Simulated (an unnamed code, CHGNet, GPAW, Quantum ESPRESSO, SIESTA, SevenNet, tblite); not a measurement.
**Other levels on void in P4S5 (90 atoms)**

The cell holds 90 atoms: 40 P and 50 S. Its edges and angles: a = 19.167 Å, b = 10.966 Å, c = 13.226 Å, α = 90.0°, β = 115.6°, γ = 90.0°. It derives from P4S5 (P2_1/m (measured, COD)), repeated 3×1×2. P2_1/m (COD entry) P4S5 (cell 6.389, 10.97, 6.613, 90, 115.7, 90), 3 x 1 x 2 conventional cells, the 8 P, 10 S nearest the centre removed; not relaxed, displaced by a Gaussian of 0.02 Å. Then every atom was moved at random, 0.02 Å r.m.s. a Cartesian component. Nearest the centre at fractional (0.533, 0.525, 0.521): P50 at 4.50 Å, P51 at 4.58 Å, S53 at 4.81 Å, S43 at 4.87 Å, S54 at 4.93 Å, S10 at 4.98 Å, P81 at 5.01 Å, S57 at 5.08 Å.

Geometry: as built.

The reference, a calculation:

| Property | Result |
| --- | --- |
| method | Kohn-Sham DFT, PBE, SSSP efficiency 1.3.0 pseudopotentials, plane waves (Quantum ESPRESSO 7.5); sssp-pbe-1.3.0-efficiency, cutoffs 45/360 Ry, Γ point |
| r.m.s. force component | 0.614 eV/Å |
| longest force | 2.958 eV/Å |
| pressure | 1.13 GPa |
| time | 11 min on 4 MPI ranks of Intel Xeon 6975P-C (Granite Rapids), shared host |
| CPU time | 45 min |

**Question.** The same geometry is run in other programs. How far does each lie from the reference?
- SevenNet 0 potential (SevenNet 0; 1 thread)
- GPAW PBE, LCAO sz(dzp), h 0.2 Å (GPAW 26.7.0; 1 thread)
- SIESTA PBE, DZP, shift 0.04 Ry, mesh 300 Ry (SIESTA 5.4.2; 2 MPI ranks)
- GPAW PBE, LCAO szp(dzp), h 0.2 Å (GPAW 26.7.0; 1 thread)
- SIESTA BLYP, PBE potentials, DZP, shift 0.01 Ry, mesh 300 Ry (SIESTA 5.4.2; 2 MPI ranks)
- GPAW revPBE, LCAO dzp, h 0.2 Å (GPAW 26.7.0; 1 thread)
- tblite GFN2-xTB (tblite 0.8.0; 1 thread)
- SevenNet l3i5 potential (SevenNet l3i5; 1 thread)
- CHGNet r2SCAN potential (CHGNet r2SCAN; 1 thread)
- GPAW PBE, LCAO dzp, h 0.2 Å (GPAW 26.7.0; 1 thread)

Differences are against the plane-wave reference, forces as r.m.s. over components; share is that over the reference's r.m.s. force, slope the least-squares factor from reference forces to these. Total energies of different programs have different zeros and aren't compared.

| run | Δ force, r.m.s. (meV/Å) | share (%) | slope | Δ pressure (GPa) | cores | CPU time | memory (GiB) |
| --- | --- | --- | --- | --- | --- | --- | --- |
| reference | - | - | - | - | 4 | 45 min | 6.8 |
| SevenNet 0 potential | 277 | 45.1 | 0.756 | -0.787 | 1 | - | - |
| GPAW PBE, LCAO sz(dzp), h 0.2 Å (coarse) | 2913 | 474 | 1.421 | - | 1 | - | - |
| SIESTA PBE, DZP, shift 0.04 Ry, mesh 300 Ry (coarse) | 239 | 38.9 | 1.117 | -8.57 | 2 | - | - |
| GPAW PBE, LCAO szp(dzp), h 0.2 Å (coarse) | 770 | 125 | 1.085 | - | 1 | - | - |
| SIESTA BLYP, PBE potentials, DZP, shift 0.01 Ry, mesh 300 Ry | 443 | 72.2 | 1.028 | 2.38 | 2 | - | - |
| GPAW revPBE, LCAO dzp, h 0.2 Å | 250 | 40.7 | 1.051 | - | 1 | - | - |
| tblite GFN2-xTB | 237 | 38.6 | 1.056 | -1.90 | 1 | - | - |
| SevenNet l3i5 potential | 221 | 35.9 | 0.825 | -0.480 | 1 | - | - |
| CHGNet r2SCAN potential | 427 | 69.5 | 0.384 | -1.77 | 1 | - | - |
| GPAW PBE, LCAO dzp, h 0.2 Å | 241 | 39.3 | 1.041 | - | 1 | - | - |

Rows marked coarse were listed beforehand as settings not expected to be converged; some can still land near the reference.

CPU time is summed over cores on a shared host, where runs went side by side, so it is rough. Memory under MPI is the largest rank's times the ranks.

The PBE run in local orbitals, coarse settings apart, differs by 39 % (GPAW PBE, LCAO dzp, h 0.2 Å); basis, grid and potentials can all enter. Tight binding differs by 39 % (tblite GFN2-xTB); it is another model, with fitted parameters of its own, and the xTB methods hold dispersion. Machine-learned potentials differ by 36 % (SevenNet l3i5 potential) to 69 % (CHGNet r2SCAN potential); they were trained on other programs' data, some at another functional. Among those trained on PBE data the slope goes as low as 0.76, with a correlation of 0.89, so directions differ as well as sizes. Rows with another functional or a dispersion term differ by 41 % (GPAW revPBE, LCAO dzp, h 0.2 Å) to 72 % (SIESTA BLYP, PBE potentials, DZP, shift 0.01 Ry, mesh 300 Ry), which mixes the change of model with differences of basis and potentials, some of them made for another functional. Periodic xTB results under one method name differ between programs and library versions. Machine-learned potentials mimic data converged in k, so the reference's own k-point error enters their differences. The runs have no spin polarisation, so any moments at edges, vacancies or dangling bonds can't form. The electronic-structure runs sample only Γ, in a cell whose shortest periodic width is 11 Å, which is coarse for a cell with partly filled levels.

[Hosts, paths, dates, database ids (printed as entryN), source tags and the programs' standing remarks are cut or masked in the printed files.]
